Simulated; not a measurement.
# AlN (F-43m): Hf_Al, q = −1, part 2 of 2

How does the lattice of AlN (F-43m) respond to Hf_Al at charge −1, and which states lie at the filling edge? The model is a cell of 54 host atoms with 1 Al taken out and 1 Hf put in.

Plane-wave PAW DFT, r2SCAN and PBEsol; relaxation and single points of a defect supercell at fixed charge in a uniform background.

So far: Starting point; Relaxation, r2SCAN.

**3. Single point**

Level of this step: plane-wave PAW DFT, r2SCAN; single point of a charged defect supercell on the structure relaxed with r2SCAN; PAW set soft_1.

The relaxed structure is kept and the sampling changed to a 2×2×2 shifted mesh. This run also reports how far each state near the gap is spread, and the spin density at the nuclei.

The sampling is now a 2×2×2 shifted mesh.

Input file qm1_M2.point/input.yaml:

```yaml
crystal:
  checkpoint: "../qm1_M2.relax.run"
  host: checkpoint
total_charge: -1
basis:
  ecutwfc: 500
  xc_grid: 2
hamiltonian:
  xc: r2scan
  pseudopotentials: { kind: paw, paw: { folder: soft_1 } }
kpoints:
  mp_grid: { grid: [2, 2, 2], shift: [0.5, 0.5, 0.5] }
magnetization:
  spin_polarized: true
  initial_magnetization: 2
  spin_locking: { lock_magnetization: hard }
scf:
  occupations: { method: fermi_dirac, width: 0.01 }
  max_iter: 60
output:
  forces: true
  eigenvalues: true
  charged_corrections:
    epsilon: 4.64
    static_epsilon: 8.51
    defect_position: [0.333333, 0.666667, 0.666667]
  eigenstates: { localisation: true }
  populations: true
  efg: {}
checkpoint:
  read: "../qm1_M2.relax.run"
  write: "../qm1_M2.point.run"
  compress: false
  write_wavefunctions: false
  write_every: 100000
```

Command:

```sh
dft run input.yaml --threads 4 --pin off --max-ram 7536MiB --backend cpu --events-out ev --progress --plain --runs-dir out
```

Numbers of over 12 decimals in the logs are rounded to 6 here.

Log:

```text
[...]
crystal.checkpoint: the structure is that of <dir>, a `relax` run, at its step 7: its result, under r2scan at a charge of -1 e; 54 atoms read, 0 with a starting moment; crystal.structure_sha256 for this input is
Hf: output.efg is read without spin–orbit coupling, which moves field gradients at and beside such atoms by some per cent and up to a factor of two; PAW files take it under magnetization.noncollinear and magnetization.spin_orbit
[...]
Crystal: 54 atoms, lattice volume = 563.102 Å³
Basis set: ecut = 500 eV, 14331 PW (Γ), exchange–correlation on 144×144×144 points (8 copies of the dense FFT grid, shifted against one another)
Bands: 175, of which v1, the nominal top of the filled ones, is band 120 counted from 1 (119 counted from 0)
Symmetry: 1 space group operations
[...]
k-points: 4 of 8 (time reversal used)
[...]
Stability of the state it starts from, as read at its close in the collinear treatment: not read, because the mixer in use, unlike msr1, does not test its closes by its own steps (another_mixer); its run was given moments
Starting moments: Σ|m| = 2 μB on 54 of 54 sites; this step starts from the density that it was given
[...]
SCF iter  11: F=-40247.302404 eV  HF=-40247.302404 eV  |F-HF|=1.11e-9  |Δ(HF+E_count)|=   3.20e-9  Δρ=7.09e-7 (↑7.01e-7 ↓7.09e-7)  dr2=6.81e-9  dr2_τ=9.44e-11  dr2_m=8.97e-11  M=2.000 μB ∫|m|=2.081 μB  ethr=8.89e-12  ⟨swp⟩=2.2  Hψ=2395  notcnv=0
SCF 1 converged in 11 iterations: F = -40247.302404 eV  dr2 = 6.81e-9
[...]
this state was not tested for a lower state beside it, because the mixer in use, unlike msr1, does not test its closes by its own steps (another_mixer; see scf.mixing.algorithm and scf.lower_state_search)
SCF converged after 11 iterations
Magnetization: 2.0000 μB (121.0000 up, 119.0000 down)
Absolute magnetization: 2.0839 μB (∫|ρ↑−ρ↓|, with the PAW one-centre terms)
[...]
Per-site moments (μB) at R_I (Å): [(0.00256234, 0.773349), (0.00224535, 0.777372), (0.00151862, 0.771822), [... 51 left out ...]
Free energy (F): -40247.302404 eV
[...]
Internal energy: -40247.302404 eV  (E = F + TS)
E sigma→0 (E₀):  -40247.302404 eV
Fermi energy:    11.251997 (↑ 11.432841, ↓ 9.296470) eV
[...]
--- Forces (eV/Å), atoms counted from 1 ---
  atom   1  Al     0.04861378     0.02633070     0.02486147
  atom   2  N     -0.03786773    -0.04047742    -0.04060632
  [... 10 atoms left out ...]
  atom  13  Al     0.14831631    -0.06134867    -0.07343975
  [... 4 atoms left out ...]
  atom  18  N     -0.07525667     0.00986229     0.01157206
  [... 2 atoms left out ...]
  atom  21  Al    -0.05676938    -0.05984619     0.11199558
  [... 1 atom left out ...]
  atom  23  Al     0.11832550     0.07689665     0.09709480
  [... 1 atom left out ...]
  atom  25  Al    -0.05803288     0.11411605    -0.06304356
  [... 4 atoms left out ...]
  atom  30  N      0.02889385    -0.06710834    -0.00490820
  atom  31  Al     0.11775963     0.09775763     0.07763959
  [... 2 atoms left out ...]
  atom  34  N      0.02721994    -0.00882226    -0.06512411
  atom  35  Hf    -0.19855714    -0.02785599    -0.02890356
  atom  36  N      0.10716196    -0.01961043    -0.01860438
  [... 18 atoms left out ...]
  max |Σ_I F_I| component: 2.34e-3 eV/Å
--- PAW observables at the nuclei: V_zz in 10²¹ V/m², potentials from the cell's mean, atoms counted from 1 ---
  [... 24 lines on atoms farther from the defect left out ...]
  atom  13  Al V_zz =    -0.419731   η = 0.9247   by run symmetry: allowed
            electrostatic potential = -1231.483696 V   contact ρ = 10107.877017 e/Å³   contact ρ_s (e/Å³): all electrons +0.016242, valence +0.013089
  [... 8 lines on atoms farther from the defect left out ...]
  atom  18  N  V_zz =    -2.387187   η = 0.1169   by run symmetry: allowed
[...]
atom  21  Al V_zz =    -0.286125   η = 0.6561   by run symmetry: allowed
[...]
atom  23  Al V_zz =    +0.429099   η = 0.7039   by run symmetry: allowed
[...]
atom  25  Al V_zz =    -0.285598   η = 0.6696   by run symmetry: allowed
[...]
atom  30  N  V_zz =    -1.845690   η = 0.2681   by run symmetry: allowed
[...]
atom  31  Al V_zz =    +0.429002   η = 0.6981   by run symmetry: allowed
[...]
atom  34  N  V_zz =    -1.847310   η = 0.2667   by run symmetry: allowed
[...]
atom  35  Hf V_zz =    +9.927270   η = 0.3911   by run symmetry: allowed
[...]
atom  36  N  V_zz =    -2.423269   η = 0.0988   by run symmetry: allowed
[...]
--- Charged-cell corrections in eV (Makov–Payne, q = -1.000 e, ε = 4.640 of the electrons, 8.510 with the ions) ---
[...]
E_corr1          = +0.542727  (monopole, q²α_M/2εL)
  F Makov-Payne    = n/a  (the rows are of the electrons' constant alone; dft place-levels tells what screens the charge)
[...]
--- Band table (eV; the first three rows and the last of 8) ---
[...]
[... further k-points left out ...]
--- Löwdin populations: 54 sites ---
  site symbol       q [e]    m [muB]
     0     Al      1.9002     0.0193
     1      N      6.0588     0.0032
  [... 10 atoms left out ...]
    12     Al      1.9624     0.0972
  [... 4 atoms left out ...]
    17      N      5.9515     0.0172
  [... 2 atoms left out ...]
    20     Al      1.9658     0.0876
  [... 1 atom left out ...]
    22     Al      1.9652     0.1008
  [... 1 atom left out ...]
    24     Al      1.9657     0.0876
  [... 4 atoms left out ...]
    29      N      5.9936     0.0587
    30     Al      1.9652     0.1008
  [... 2 atoms left out ...]
    33      N      5.9935     0.0587
    34     Hf     24.9627     0.5096
    35      N      5.9495     0.0171
  [... 18 atoms left out ...]
  spilling = 0.007991 (of n_electrons = 240.000000)
```

It took 1.8 min on 4 threads of Intel Xeon Platinum 8259CL at 2.50GHz (Skylake/Cascade Lake), shared host; peak memory 3.2 GiB; 6.5 min of CPU time.

Reading the cycles: dr2 is the Hartree energy of the density residual (eV), the measure of convergence; HF is the Harris–Foulkes estimate of the energy, which meets the free energy F at convergence.

Under r2SCAN at a 2×2×2 shifted mesh the largest force component on this structure is 0.20 eV/Å, so it isn't at rest in these settings.

States next to the filling edge at the first k-point, on the run's own zero (eigenstates.tsv). The participation number counts the atoms that a state is spread over, of 54; bands count from 0.

| spin | band | energy (eV) | occupation | participation | largest share on | share |
| --- | --- | --- | --- | --- | --- | --- |
| down | 113 | 6.854 | 1.00 | 26.2 | N42 | 0.08 |
| down | 114 | 6.881 | 1.00 | 24.1 | N20 | 0.10 |
| down | 115 | 6.968 | 1.00 | 26.1 | N20 | 0.09 |
| down | 116 | 7.032 | 1.00 | 25.5 | N18 | 0.10 |
| down | 117 | 7.126 | 1.00 | 21.6 | N20 | 0.13 |
| down | 118 | 7.157 | 1.00 | 21.4 | N20 | 0.11 |
| down | 119 | 11.989 | 0.00 | 24.4 | Hf35 | 0.15 |
| down | 120 | 12.154 | 0.00 | 26.3 | Hf35 | 0.14 |
| down | 121 | 12.212 | 0.00 | 33.6 | Hf35 | 0.11 |
| down | 122 | 12.447 | 0.00 | 51.9 | N10 | 0.03 |
| down | 123 | 12.744 | 0.00 | 25.2 | Hf35 | 0.16 |
| up | 115 | 6.928 | 1.00 | 25.5 | N20 | 0.11 |
| up | 116 | 6.999 | 1.00 | 24.7 | N18 | 0.11 |
| up | 117 | 7.091 | 1.00 | 25.1 | N20 | 0.11 |
| up | 118 | 7.128 | 1.00 | 21.8 | N20 | 0.12 |
| up | 119 | 10.744 | 1.00 | 15.6 | Hf35 | 0.19 |
| up | 120 | 10.974 | 1.00 | 14.8 | Hf35 | 0.20 |
| up | 121 | 12.027 | 0.00 | 23.2 | Hf35 | 0.16 |
| up | 122 | 12.284 | 0.00 | 41.8 | Hf35 | 0.08 |
| up | 123 | 12.467 | 0.00 | 27.7 | Hf35 | 0.14 |
| up | 124 | 12.591 | 0.00 | 28.6 | Hf35 | 0.14 |
| up | 125 | 12.785 | 0.00 | 39.2 | Hf35 | 0.09 |

Under r2SCAN at the first k-point of a 2×2×2 shifted mesh, the highest filled state is spin up, spread over 15 of 54 atoms, and the lowest empty one, 1.01 eV above it, is spin down, spread over 24 of 54 atoms.

Valence electrons by atom (Löwdin), nearest atoms first, with the excess over far atoms of the same element, which can also hold differences between inequivalent host sites (the log counts sites from 0):

| atom | distance from the centre (Å) | electrons | excess |
| --- | --- | --- | --- |
| Hf35 | 0.12 | 24.963 | - |
| N30 | 2.03 | 5.994 | -0.064 |
| N34 | 2.04 | 5.994 | -0.064 |
| N36 | 2.09 | 5.949 | -0.108 |
| N18 | 2.09 | 5.951 | -0.106 |
| Al25 | 3.05 | 1.966 | 0.065 |
| Al21 | 3.05 | 1.966 | 0.065 |
| Al31 | 3.06 | 1.965 | 0.064 |

The largest moments in the atoms' spheres: Hf35 0.13, N30 0.03, N34 0.03, N4 0.03, N8 0.03, N22 0.03 μB.

Contact couplings A = (2/3) μ0 ge μB gN μN ρs / (2S h), for each element's most abundant magnetic isotope:

| atom | isotope | distance from the centre (Å) | contact spin density (e/Å³) | A (MHz) |
| --- | --- | --- | --- | --- |
| Hf35 | 177Hf | 0.12 | 4.56 | 61.3 |
| N6 | 14N | 3.68 | 0.408 | 9.8 |
| N14 | 14N | 3.67 | 0.408 | 9.8 |
| N4 | 14N | 3.67 | 0.363 | 8.7 |
| N8 | 14N | 3.66 | 0.363 | 8.7 |
| N22 | 14N | 3.67 | 0.357 | 8.5 |
| N26 | 14N | 3.66 | 0.357 | 8.5 |
| N30 | 14N | 2.03 | 0.245 | 5.9 |
| N34 | 14N | 2.04 | 0.245 | 5.9 |
| Al9 | 27Al | 5.35 | 0.0648 | 5.6 |

**4. Single point, PBEsol**

PBEsol on the same structure is run to see how far the result rests on the functional, though not on the errors that semilocal functionals share.

Input file qm1_M2.pbesol/input.yaml:

```yaml
crystal:
  checkpoint: "../qm1_M2.relax.run"
  host: checkpoint
total_charge: -1
basis:
  ecutwfc: 420
  xc_grid: 2
hamiltonian:
  xc: pbesol
  pseudopotentials: { kind: paw, paw: { folder: soft_1 }, xc_functional: pbe }
kpoints:
  mp_grid: { grid: [2, 2, 2], shift: [0.5, 0.5, 0.5] }
magnetization:
  spin_polarized: true
  initial_magnetization: 2
  spin_locking: { lock_magnetization: hard }
scf:
  occupations: { method: fermi_dirac, width: 0.01 }
  max_iter: 60
output:
  forces: true
  eigenvalues: true
  charged_corrections:
    epsilon: 4.64
    static_epsilon: 8.51
    defect_position: [0.333333, 0.666667, 0.666667]
checkpoint:
  write: "../qm1_M2.pbesol.run"
  compress: false
  write_wavefunctions: false
  write_every: 100000
```

Log:

```text
[...]
Crystal: 54 atoms, lattice volume = 563.102 Å³
Basis set: ecut = 420 eV, 10969 PW (Γ), exchange–correlation on 128×128×128 points (8 copies of the dense FFT grid, shifted against one another)
Bands: 175, of which v1, the nominal top of the filled ones, is band 120 counted from 1 (119 counted from 0)
Symmetry: 1 space group operations
[...]
k-points: 4 of 8 (time reversal used)
[...]
Starting moments: Σ|m| = 2 μB on 54 of 54 sites
[...]
SCF iter   1: F=—  HF=-39332.932601 eV  |F-HF|=—  |Δ(HF+E_count)|=         —  Δρ=4.88e-2 (↑4.88e-2 ↓4.32e-2)  dr2=1.21e2  dr2_m=1.94e-1  M=2.000 μB ∫|m|=2.035 μB  β_m=0.30  ethr=3.10e-3  ⟨swp⟩=5.8  Hψ=5842  notcnv=0  defer=214
[...]
atom   2  N     -0.04989259    -0.01440538    -0.01416318
  [... 10 atoms left out ...]
  atom  13  Al     0.37847363    -0.15103635    -0.31344091
  [... 4 atoms left out ...]
  atom  18  N     -0.07179868     0.28443855     0.28591328
  [... 2 atoms left out ...]
  atom  21  Al    -0.20481230    -0.24844612     0.30223960
  [... 1 atom left out ...]
  atom  23  Al     0.35465104     0.16985960     0.33704271
  [... 1 atom left out ...]
  atom  25  Al    -0.20553469     0.30374332    -0.25103332
  [... 4 atoms left out ...]
  atom  30  N      0.40099669    -0.20289035     0.13038098
  atom  31  Al     0.35363723     0.33822131     0.17000341
  [... 2 atoms left out ...]
  atom  34  N      0.39952711     0.12661771    -0.20110115
  atom  35  Hf    -0.76613536    -0.02286118    -0.02380601
  atom  36  N      0.09521057    -0.29981903    -0.29900156
  [... 18 atoms left out ...]
  max |Σ_I F_I| component: 4.63e-5 eV/Å
[...]
E_corr1          = +0.542727  (monopole, q²α_M/2εL)
[...]
--- Band table (eV; the first three rows and the last of 8) ---
[...]
[... further k-points left out ...]
[key lines of the parts left out:]
SCF converged after 12 iterations
Magnetization: 2.0000 μB (121.0000 up, 119.0000 down)
Free energy (F): -39520.473932 eV
Fermi energy:    10.921002 (↑ 11.181379, ↓ 9.072952) eV
```

Wall time 58 s (4 threads); peak memory 2.4 GiB; 3.6 min of CPU time.

Under PBEsol at a 2×2×2 shifted mesh the largest force component on this structure is 0.77 eV/Å, so it isn't at rest in these settings.

The largest moments in the atoms' spheres: Hf35 0.12, N30 0.03, N34 0.03, N4 0.02, N8 0.02, N22 0.02 μB.

From the caveats of place-levels on the r2SCAN run of this state at a 2×2×2 shifted mesh, each cut to its opening words:

- charge −1 (2 μB): it parts from the run at its places by a charge that spreads by about 1.7 Å along one vector (1.3 Å or more is wide), by its potential at epsilon 4.64, taken [...]
- charge −1 (2 μB): a band-filling correction moves a carrier to the host's band edge, which changes its energy by -0.087 eV
- charge −1 (2 μB): its alignment with the host at atomic sites is doubtful: the mean over the far sites moves by +0.1623 eV from their farther parts to their nearer, more than [...]
- charge −1 (2 μB): flagged: stability check not made

**5. What came out**

```
charge                                                                 : −1
total moment                                                           : 2.00 μB, locked in the input
energy gained in the first finished relaxation of this state as set up : 3.58 eV, from the randomly displaced start
largest displacement from the ideal sites (r2SCAN)                     : 0.20 Å
neighbours of Hf35 (r2SCAN)                                            : N 2.02, N 2.03, N 2.11, N 2.11, Al 2.98, Al 2.98, Al 2.98, Al 2.98 Å
move of Hf35 off its site                                              : 0.12 Å
highest filled state at the first k-point                              : spin up, spread over 15 of 54 atoms
lowest empty state at the first k-point                                : 1.01 eV above it, spin down, spread over 24 of 54 atoms
```

In words: At charge −1 the cell relaxes by 3.58 eV from its start (a figure that depends in part on that start) in its first finished relaxation; after the last one (r2SCAN) atoms stand up to 0.20 Å from the ideal sites; at the first k-point the highest filled state is spread over 15 of 54 atoms and the lowest empty one lies 1.01 eV above it. place-levels (r2SCAN) holds charge −1 at 2 μB (lowest) and 0 μB (0.06 eV over the lowest), and puts (0/−1) at 4.37 eV (with band filling) above the valence top, with a gap of 3.92 eV. The energy fell by 3.581 eV from the randomly displaced start; against the sites as typed, N18 ends farthest off, by 0.20 Å, once the mean shift is taken out. Under r2SCAN at a 2×2×2 shifted mesh the largest force component on this structure is 0.20 eV/Å, so it isn't at rest in these settings. Against a neutral run at the same places, place-levels reads the difference in charge as wide (1.65 Å where it is widest against the cell, wide from 1.31 Å); the carrier so read can be that of either run. Under r2SCAN at a 2×2×2 shifted mesh, the place-levels run that reads this state adds a band-filling term of -0.09 eV, which it does where it finds carriers beyond a band edge of the host. What this leaves open: r2SCAN makes the gap too small and tends to spread out bound carriers; spin–orbit coupling, which can matter with heavy atoms, is left out; force components of up to 0.20 eV/Å remain in a run at the final settings.

[Logs are printed without paths, hosts, clocks, repeated set-up lines and the standing remarks that a program may print on its own settings, such as how far it seeks lower states.]

[Hosts, paths, dates, database ids (printed as entryN), source tags and the programs' standing remarks are cut or masked in the printed files.]

[A defect's name tells the site on which it was built; relaxed atoms can leave that site.]

[For some hosts the program warned that the k-mesh of the response run may be too coarse for force constants and the static dielectric constant; such warnings are not shown here.]
